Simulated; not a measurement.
# Be3N2 (P6_3/mmc): N_i (9-fold void), q = −1, part 2 of 2

How does the lattice of Be3N2 (P6_3/mmc) respond to N_i (9-fold void) at charge −1, and which states lie at the filling edge? The model is a cell of 120 host atoms with 1 N put in.

Plane-wave PAW DFT, PBEsol; relaxation and single points of a defect supercell at fixed charge in a uniform background.

So far: The starting structure; Relaxing the atoms, PBEsol.

## Step 2: Relaxing the atoms, PBEsol (continued)

Level of this step: plane-wave PAW DFT, PBEsol; relaxation of all atoms of a defect supercell at fixed charge in a uniform background.

Relaxation path:

```
step  energy less that of the first step (eV)  largest force component (eV/Å)
   1                                   0.0000                          5.7372
   2                                  -4.1005                          3.6252
   3                                  -6.1424                          1.6337
   4                                  -6.8059                          0.6423
   5                                  -6.9246                          0.8301
   6                                  -7.4927                          1.4084
   7                                  -7.8402                          0.7366
   8                                  -7.8646                          0.8447
   9                                  -8.0740                          0.2647
  10                                  -8.0682                          0.3725
  11                                  -8.1198                          0.0836
  12                                  -8.1215                          0.0769
  13                                  -8.1116                          0.2078
  14                                  -8.1231                          0.0342
  15                                  -8.0853                          0.3688
  16                                  -8.1242                          0.0120
```

Relaxation steps 10, 13, 15 were tried and not accepted.

The atoms that moved most (Å, from the sites as typed, ahead of the random displacement, the mean shift of all atoms taken out):

```
atom      dx      dy      dz  length
N121   0.548   0.328   0.706   0.952
N110   0.328   0.173   0.541   0.656
Be39   0.483   0.250  -0.112   0.555
Be68  -0.209   0.102  -0.227   0.325
Be97  -0.119  -0.284  -0.091   0.321
Be48  -0.027  -0.043  -0.302   0.306
Be76  -0.040   0.022  -0.301   0.305
Be47   0.031   0.024   0.284   0.287
```

The largest force component ends at 0.0120 eV/Å, within the tolerance of 0.02 eV/Å. The energy fell by 8.12 eV, counted from the randomly displaced start.

Neighbours of N121 at the end:

```
 atom  distance (Å)
 Be68         1.605
 Be97         1.617
 Be91         1.714
Be107         1.714
 Be39         1.734
 N110         1.981
 N118         2.249
  N89         2.346
  N79         2.354
```

## Step 3: Levels and charges at this geometry

The relaxed structure is kept and the sampling changed to a 2×2×2 shifted mesh. This run also reports how far each state near the gap is spread, and the spin density at the nuclei.

The sampling is now a 2×2×2 shifted mesh.

File qm1_M2.point/input.yaml:

```yaml
crystal:
  checkpoint: "../qm1_M2.relax.run"
  host: checkpoint
total_charge: -1
basis:
  ecutwfc: 420
  xc_grid: 2
hamiltonian:
  xc: pbesol
kpoints:
  mp_grid: { grid: [2, 2, 2], shift: [0.5, 0.5, 0.5] }
magnetization:
  spin_polarized: true
  initial_magnetization: 2
  spin_locking: { lock_magnetization: hard }
scf:
  occupations: { method: fermi_dirac, width: 0.01 }
  max_iter: 100
output:
  forces: true
  eigenvalues: true
  charged_corrections:
    epsilon: [4.54, 4.54, 5.47]
    static_epsilon: [11.71, 11.71, 32.82]
    defect_position: [0.5, 0.833333, 0.835757]
  eigenstates: { localisation: true }
  populations: true
  efg: {}
  band_densities: [{ bands: [v1, v1] }, { bands: [c1, c1] }]
  write_density: true
  write_potential: true
  volumetric_format: npy
checkpoint:
  read: "../qm1_M2.relax.run"
  write: "../qm1_M2.point.run"
  compress: false
  write_wavefunctions: false
  write_every: 100000
```

Launch:

```console
dft run input.yaml --threads 4 --pin off --max-ram 7536MiB --backend cpu --events-out ev --progress --plain --runs-dir out
```

Numbers of over 12 decimals in the logs are rounded to 6 here.

The log of the run:

```text
[...]
crystal.checkpoint: the structure is that of <dir>, a `relax` run, at its step 16: its result, under pbesol at a charge of -1 e; 121 atoms read, 0 with a starting moment; crystal.structure_sha256 for this input is
[...]
Crystal: 121 atoms, lattice volume = 812.349 Å³
Basis set: ecut = 420 eV, 15933 PW (Γ), exchange–correlation on 144×144×144 points (8 copies of the dense FFT grid, shifted against one another)
Bands: 317, of which v1, the nominal top of the filled ones, is band 195 counted from 1 (194 counted from 0)
Symmetry: 1 space group operations
[...]
k-points: 4 of 8 (time reversal used)
[...]
Stability of the state it starts from, as read at its close in the collinear treatment: not read negative (Ritz values of 1 − χ₀K, real part plus size of imaginary part, from 0.93 to 1.1, by its mixing steps under no symmetry); [...]
Starting moments: Σ|m| = 2 μB on 121 of 121 sites; this step starts from the density that it was given
[...]
iter 1 solved again at ethr=2.59e-7 eV; its pass at ethr=3.10e-3 eV (dr2=1.01e-3 eV) is discarded
[...]
SCF iter   6: F=-25168.349051 eV  HF=-25168.349051 eV  |F-HF|=9.19e-9  |Δ(HF+E_count)|=   9.21e-9  Δρ=8.73e-7 (↑6.79e-7 ↓8.73e-7)  dr2=1.44e-8  dr2_m=1.15e-9  M=2.000 μB ∫|m|=2.080 μB  ethr=2.56e-11  ⟨swp⟩=23.6  Hψ=18150  notcnv=0
SCF 1 converged in 6 iterations: F = -25168.349051 eV  dr2 = 1.44e-8
[...]
SCF converged after 6 iterations
[...]
Magnetization: 2.0000 μB (196.0000 up, 194.0000 down)
Absolute magnetization: 2.0826 μB (∫|ρ↑−ρ↓|, with the PAW one-centre terms)
[...]
Per-site moments (μB) at R_I (Å): [(-4.391449871304514e-6, 0.686938), (0.000327381, 0.692477), (0.00255861, 0.696927), [... 118 left out ...]
Free energy (F): -25168.349051 eV
[...]
Internal energy: -25168.349051 eV  (E = F + TS)
E sigma→0 (E₀):  -25168.349051 eV
Fermi energy:    9.131188 (↑ 10.747356, ↓ 8.392800) eV
[...]
--- Forces (eV/Å), atoms counted from 1 ---
  atom   1  Be     0.00232540     0.00750733     0.00535412
  atom   2  Be    -0.00322914    -0.00194002    -0.00290473
  [... 36 atoms left out ...]
  atom  39  Be     0.00093778     0.00841453     0.00139162
  [... 8 atoms left out ...]
  atom  48  Be    -0.00087664     0.00299812    -0.00146026
  [... 11 atoms left out ...]
  atom  60  N     -0.01025541     0.00070347     0.00015044
  [... 7 atoms left out ...]
  atom  68  Be     0.00322642    -0.00045813    -0.01326657
  [... 7 atoms left out ...]
  atom  76  Be     0.00686012    -0.00054046    -0.00223584
  [... 12 atoms left out ...]
  atom  89  N     -0.00574600     0.00802810    -0.02470560
  [... 7 atoms left out ...]
  atom  97  Be     0.00669275    -0.00604438     0.00506048
  [... 9 atoms left out ...]
  atom 107  Be    -0.01809651     0.01558242     0.03506632
  [... 10 atoms left out ...]
  atom 118  N     -0.00283603    -0.02618895     0.01720128
  [... 2 atoms left out ...]
  atom 121  N      0.02262915     0.00918424     0.00384745
  max |Σ_I F_I| component: 4.14e-5 eV/Å
--- PAW observables at the nuclei: V_zz in 10²¹ V/m², potentials from the cell's mean, atoms counted from 1 ---
  [... 76 lines on atoms farther from the defect left out ...]
  atom  39  Be V_zz =    -0.363504   η = 0.2816   by run symmetry: allowed
            electrostatic potential = -243.857209 V   contact ρ = 235.632392 e/Å³   contact ρ_s (e/Å³): all electrons +0.037127, valence +0.049089
  [... 16 lines on atoms farther from the defect left out ...]
  atom  48  Be V_zz =    +1.003964   η = 0.0768   by run symmetry: allowed
[...]
atom  60  N  V_zz =    +2.008633   η = 0.3324   by run symmetry: allowed
[...]
atom  68  Be V_zz =    +0.645992   η = 0.1483   by run symmetry: allowed
[...]
atom  76  Be V_zz =    +1.061019   η = 0.0585   by run symmetry: allowed
[...]
atom  89  N  V_zz =    -1.930812   η = 0.9444   by run symmetry: allowed
[...]
atom  97  Be V_zz =    +0.402105   η = 0.3243   by run symmetry: allowed
[...]
atom 107  Be V_zz =    +0.699125   η = 0.3929   by run symmetry: allowed
[...]
atom 118  N  V_zz =    +2.643147   η = 0.9919   by run symmetry: allowed
[...]
atom 121  N  V_zz =    -5.641730   η = 0.4271   by run symmetry: allowed
[...]
F Makov-Payne    = n/a  (the rows are of the electrons' constant alone; dft place-levels tells what screens the charge)
[...]
--- Band table (eV; the first three rows and the last of 8) ---
[...]
[... further k-points left out ...]
--- Löwdin populations: 121 sites ---
  site symbol       q [e]    m [muB]
     0     Be      0.5209    -0.0001
     1     Be      0.5186     0.0000
  [... 36 atoms left out ...]
    38     Be      0.4997    -0.0002
  [... 8 atoms left out ...]
    47     Be      0.5210    -0.0017
  [... 11 atoms left out ...]
    59      N      6.8352     0.0272
  [... 7 atoms left out ...]
    67     Be      0.4962    -0.0034
  [... 7 atoms left out ...]
    75     Be      0.5232    -0.0003
  [... 12 atoms left out ...]
    88      N      6.8863     0.0177
  [... 7 atoms left out ...]
    96     Be      0.4961    -0.0041
  [... 9 atoms left out ...]
   106     Be      0.4941    -0.0029
  [... 10 atoms left out ...]
   117      N      6.7140     0.2681
  [... 2 atoms left out ...]
   120      N      6.4706     0.7794
  spilling = 0.048697 (of n_electrons = 390.000000)
--- Band densities, each state counted as filled ---
  window                                       electrons  max residual (eV)  cut levels
  bands: [v1, v1]                    1.000000 + 1.000000             1.9e-4           0
  bands: [c1, c1]                    1.000000 + 1.000000             1.6e-4           0
```

Elapsed: 2.3 min, on 4 threads of Intel Xeon Platinum 8488C (Sapphire Rapids), shared host; peak memory 5.3 GiB; 8.4 min of CPU time.

The column dr2 measures how far the density is from self-consistency, as an energy; F and HF (Harris–Foulkes) agree once it is small.

Under PBEsol at a 2×2×2 shifted mesh the largest force component on this structure is 0.04 eV/Å.

From eigenstates.tsv, first k-point; energies on the run's zero. The participation number counts the atoms that a state is spread over, of 121; bands count from 0.

```
spin  band  energy (eV)  occupation  participation  largest share on  share
down   188        7.444        1.00           58.7              N120   0.04
down   189        7.469        1.00           60.9              N115   0.04
down   190        7.538        1.00           56.3               N58   0.04
down   191        7.611        1.00           45.6               N87   0.08
down   192        7.824        1.00           56.2              N116   0.05
down   193        8.056        1.00           12.3              N121   0.18
down   194        8.681        0.00            7.9              N121   0.27
down   195       10.674        0.00            5.1              N110   0.32
down   196       12.338        0.00           95.1             Be105   0.02
down   197       12.429        0.00           90.6              Be46   0.02
down   198       12.533        0.00           81.9              Be78   0.03
  up   190        7.508        1.00           55.1               N58   0.05
  up   191        7.560        1.00           50.3               N87   0.07
  up   192        7.780        1.00           52.3              N116   0.05
  up   193        7.874        1.00           19.2               N89   0.15
  up   194        7.996        1.00           12.0              N121   0.21
  up   195        9.581        1.00            4.7              N110   0.34
  up   196       12.331        0.00           95.5              Be96   0.02
  up   197       12.413        0.00           92.1              Be46   0.02
  up   198       12.515        0.00           81.8              Be78   0.03
  up   199       12.959        0.00           86.9              Be16   0.03
  up   200       13.017        0.00           84.3             Be105   0.04
```

Under PBEsol at the first k-point of a 2×2×2 shifted mesh, the highest filled state is spin up, spread over 5 of 121 atoms, and the lowest empty one, 0.90 eV below it, is spin down, spread over 8 of 121 atoms.

Valence electrons by atom (Löwdin), nearest atoms first, with the excess over far atoms of the same element, which can also hold differences between inequivalent host sites (the log counts sites from 0):

```
 atom  distance from the centre (Å)  electrons  excess
 N121                          0.95      6.471  -0.356
 Be39                          1.31      0.500  -0.020
Be107                          1.70      0.494  -0.026
  N60                          1.83      6.835   0.008
 Be68                          1.85      0.496  -0.024
 Be97                          1.86      0.496  -0.024
 N118                          1.94      6.714  -0.113
 Be76                          2.03      0.523   0.003
```

The largest moments in the atoms' spheres: N121 0.50, N110 0.33, N118 0.17, N79 0.11, N87 0.02, N60 0.02 μB.

Isotropic hyperfine couplings from the contact spin densities (Fermi contact term with core polarisation, no dipolar part), the largest:

```
 atom  isotope  distance from the centre (Å)  contact spin density (e/Å³)  A (MHz)
 N110      14N                          2.93                         1.13     27.1
 N121      14N                          0.95                        0.950     22.8
 N118      14N                          1.94                        0.452     10.8
  N79      14N                          2.44                        0.391      9.4
  N87      14N                          5.01                        0.115      2.7
Be107      9Be                          1.70                      -0.0464      2.2
  N60      14N                          1.83                       0.0864      2.1
 N116      14N                          5.03                       0.0864      2.1
 Be39      9Be                          1.31                       0.0371     -1.7
 N115      14N                          4.01                       0.0676      1.6
```

Spin density in the ac plane at fractional y = 0.833, through the centre, with atoms of Be and N within 0.45 Å of it.

Values in units of 1e-1 e/Å³, 13 rows by 16 columns, each cell a mean:
```
0.0 0.0 0.0 0.0 0.0 0.0 0.0 0.2 2.2 5.2 0.7 0.4 0.1 0.0 0.0 0.0
0.0 0.0 0.0 0.0 0.0 0.0 0.1 0.6 3.3 4.6 1.1 0.0 0.0 0.0 0.0 0.0
0.0 0.0 0.0 0.0 0.0 0.1 0.1 0.1 0.4 0.4 0.2 0.0 0.0 0.0 0.0 0.0
0.0 0.0 0.0 0.0 0.1 0.2 0.1 0.0 0.0 0.0 0.1 0.0 0.0 0.0 0.0 0.0
0.0 0.0 0.0 0.0 0.0 0.0 0.0 0.0 0.0 0.0 0.0 0.0 0.0 0.0 0.0 0.0
0.0 0.0 0.0 0.0 0.0 0.0 0.0 0.0 0.0 0.0 0.1 0.0 0.0 0.0 0.0 0.0
0.0 0.0 0.0 0.0 0.0 0.0 0.0 0.0 0.0 0.0 0.1 0.0 0.0 0.0 0.0 0.0
0.0 0.0 0.0 0.0 0.0 0.0 0.0 0.0 0.0 0.0 0.0 0.0 0.0 0.0 0.0 0.0
0.0 0.0 0.0 0.0 0.0 0.0 0.0 0.0 0.0 0.0 0.0 0.0 0.0 0.0 0.0 0.0
0.0 0.0 0.0 0.0 0.0 0.0 0.0 0.1 0.1 0.0 0.0 0.0 0.0 0.0 0.0 0.0
0.0 0.0 0.0 0.0 0.0 0.0 0.0 0.0 0.1 0.0 0.1 0.3 0.2 0.1 0.0 0.0
0.0 0.0 0.0 0.0 0.0 0.0 0.0 0.0 0.0 0.1 0.6 2.6 1.5 0.2 0.0 0.0
0.0 0.0 0.0 0.0 0.0 0.0 0.0 0.0 0.3 0.3 2.7 4.2 0.6 0.1 0.0 0.0
```
Columns run along a (9.8 Å), rows up along c (9.7 Å). Atoms in or near the plane, at fractional coordinates: Be at (0.00, 0.08), Be at (0.33, 0.57), Be at (0.39, 0.91), Be at (0.00, 0.42), Be at (0.16, 0.26), Be at (0.17, 0.78), N at (0.16, 0.00), N at (0.17, 0.49), N at (0.00, 0.25), N at (0.34, 0.75), Be at (0.53, 0.08), Be at (0.83, 0.59), Be at (0.83, 0.94), Be at (0.50, 0.42) and more.

Electrostatic potential energy in the ac plane at fractional y = 0.833, through the centre, with atoms of Be and N within 0.45 Å of it. With pseudopotentials it is smooth inside the atoms' cores, unlike the true potential.

Ten even steps from '_' (-48 eV) to '@' (12 eV), each cell a mean:
```
@@@@%%--__::##@@@@%%****##%%%%++++%%@@@@%%%%++::==##@@@@
@@@@@@%%##%%@@@@%%**::..==%%++____==@@@@@@##--..--##@@@@
@@@@@@@@@@@@@@@@@@**--::++%%++..__==@@@@@@%%**==**%%@@@@
@@@@@@%%****%%@@@@%%####%%@@%%****##%%%%@@@@%%##%%@@@@@@
@@@@@@**::::++%%##==++%%@@@@@@@@%%**==++%%%%==::++@@@@@@
@@@@@@**::::++##::__..**@@@@@@@@##==..--##**..__::##@@@@
@@@@@@%%****%%%%==__::##@@@@@@@@%%++--++%%##--::==%%@@@@
@@@@@@@@@@@@@@@@%%**##@@@@@@@@@@@@%%%%%%@@@@%%##%%@@@@@@
@@@@@@@@@@@@@@%%##**##%%@@@@@@@@@@@@@@@@@@%%**==**%%@@@@
@@@@@@@@@@@@@@##--..==##@@@@@@@@@@@@@@@@@@##--..--##@@@@
@@@@@@##++++####--..==##@@@@@@@@@@##====####==::==##@@@@
%%%%%%==____++%%##**##%%@@%%%%@@%%==____==%%%%##%%%%@@%%
==**%%==__..++@@@@@@@@@@%%++++**%%++....**@@@@@@@@@@##++
..==%%%%**##%%@@@@@@@@%%**::..==%%%%####@@@@@@@@@@%%**::
--**%%@@@@@@@@@@@@@@@@@@##==::++%%@@@@@@@@@@@@@@@@@@##==
##%%@@%%%%%%@@@@@@@@@@@@@@####%%@@@@@@@@@@@@@@@@@@@@@@##
--**%%##====##@@@@@@@@@@%%++==**@@%%####%%@@@@@@@@@@%%==
__--##++..::**@@@@@@@@@@##..__::####--::++%%@@@@@@@@**__
..==%%**====##@@@@@@@@@@##::__--%%**::..++%%@@@@@@@@##::
##%%@@%%%%%%@@@@@@@@@@@@@@##**##%%%%****##@@@@@@@@@@@@##
++##%%@@@@@@@@@@@@@@@@@@@@##++++##%%%%##%%@@@@@@@@@@%%**
..==%%@@@@@@@@@@@@@@@@@@%%++..::++%%**::::**@@@@@@@@**::
::++%%##==**%%@@@@@@@@@@%%**::--**%%==____==%%@@@@%%##--
##%%##::__..**@@@@@@@@@@%%%%####%%@@##----**%%##%%%%%%##
```
Columns run along a (9.8 Å; values clipped at the 3rd and 97th percentile), rows up along c (9.7 Å). Atoms in or near the plane, at fractional coordinates: Be at (0.00, 0.08), Be at (0.33, 0.57), Be at (0.39, 0.91), Be at (0.00, 0.42), Be at (0.16, 0.26), Be at (0.17, 0.78), N at (0.16, 0.00), N at (0.17, 0.49), N at (0.00, 0.25), N at (0.34, 0.75), Be at (0.53, 0.08), Be at (0.83, 0.59), Be at (0.83, 0.94), Be at (0.50, 0.42) and more.

Valence density in the ac plane at fractional y = 0.833, through the centre, with atoms of Be and N within 0.45 Å of it. It is the smooth field of the valence electrons, not physical close to the nuclei.

Ten even steps from '0' (0.1 e/Å³) to '9' (3.6 e/Å³), each cell a mean:
```
0025873000000124421111000000
0002321000000159951000000000
0000000000000148951000000000
0000000011110013321001121000
0000000135420000100012574100
0000001379830000000014897200
0000000268730000000012675100
0000000123310000000001221000
0000000001100000000000000000
0000110000000000001100000000
0012442100000000125521000000
0015984100000000159951000000
0025884100000000148741000000
0012331000000000013210000000
0000000000000000000000000000
2100000000000111000000000001
6310000000001463100000000025
9721000000003897310000000149
8520000000003786210000000037
3210000000001232100000000012
1000000000000011001221000000
0001110000000000014773100000
0013542000000000015995100000
0127983100000001113663100000
```
Columns run along a (9.8 Å), rows up along c (9.7 Å). Atoms in or near the plane, at fractional coordinates: Be at (0.00, 0.08), Be at (0.33, 0.57), Be at (0.39, 0.91), Be at (0.00, 0.42), Be at (0.16, 0.26), Be at (0.17, 0.78), N at (0.16, 0.00), N at (0.17, 0.49), N at (0.00, 0.25), N at (0.34, 0.75), Be at (0.53, 0.08), Be at (0.83, 0.59), Be at (0.83, 0.94), Be at (0.50, 0.42) and more.

From the caveats of place-levels on the PBEsol run of this state at a 2×2×2 shifted mesh, each cut to its opening words:

- charge −1 (2 μB): the far atoms show a dipole or second moment of the defect's charge, for which the correction takes or leaves out 0.793 eV: further moments aren't read, and [...]
- charge −1 (2 μB): its moments are held at its close (magnetization.spin_locking), by a field of 0.455 eV a Bohr magneton, and its energy and levels are of the state that this [...]

## Step 4: Outcome

```yaml
charge: −1
total_moment: 2.00 μB, locked in the input
energy_over_the_lowest_state_of_this_charge_uncorrected: 1.95 eV
energy_gained_in_the_first_finished_relaxation_of_this_state_as_set_up: 8.12 eV, from the start as set up
largest_displacement_from_the_places_given_at_the_start: 0.95 Å
neighbours_of_n121: Be 1.60, Be 1.62, Be 1.71, Be 1.71, Be 1.73, N 1.98 Å
correction_by_place_levels_image_charge_and_alignment_pbesol: -0.09 eV
highest_filled_state_at_the_first_k_point: spin up, spread over 5 of 121 atoms
lowest_empty_state_at_the_first_k_point: 0.90 eV below it, spin down, spread over 8 of 121 atoms
largest_moment_in_an_atom_s_sphere: 0.50 μB on N121
largest_contact_hyperfine_coupling: 27 MHz (14N, N110)
```

At charge −1 the cell relaxes by 8.12 eV from its start (a figure that depends in part on that start) in its first finished relaxation; after the last one (PBEsol) atoms stand up to 0.95 Å from the places given at the start; at the first k-point the highest filled state is spread over 5 of 121 atoms and the lowest empty one lies 0.90 eV below it. place-levels (PBEsol) holds charge −1 at 0 μB (lowest) and 2 μB (1.87 eV over the lowest), and puts (0/−1) at 1.48 eV and (−1/−2) at 2.57 eV (no change of the lowest state) above the valence top, with a gap of 3.25 eV. Another run of this charge, with another spin or start, lies 1.95 eV lower under PBEsol at a 2×2×2 shifted mesh, so this is not the ground state. The energy fell by 8.124 eV from the randomly displaced start; against the sites as typed, N121 ends farthest off, by 0.95 Å, once the mean shift is taken out. N121 ends 0.95 Å from where it was put, so the defect's name tells the start alone. What this leaves open: PBEsol makes the gap too small and tends to spread out bound carriers.

[Logs are printed without paths, hosts, clocks, repeated set-up lines and the standing remarks that a program may print on its own settings, such as how far it seeks lower states.]

[Hosts, paths, dates, database ids (printed as entryN), source tags and the programs' standing remarks are cut or masked in the printed files.]

[A defect's name tells the site on which it was built; relaxed atoms can leave that site.]

[For some hosts the program warned that the k-mesh of the response run may be too coarse for force constants and the static dielectric constant; such warnings are not shown here.]
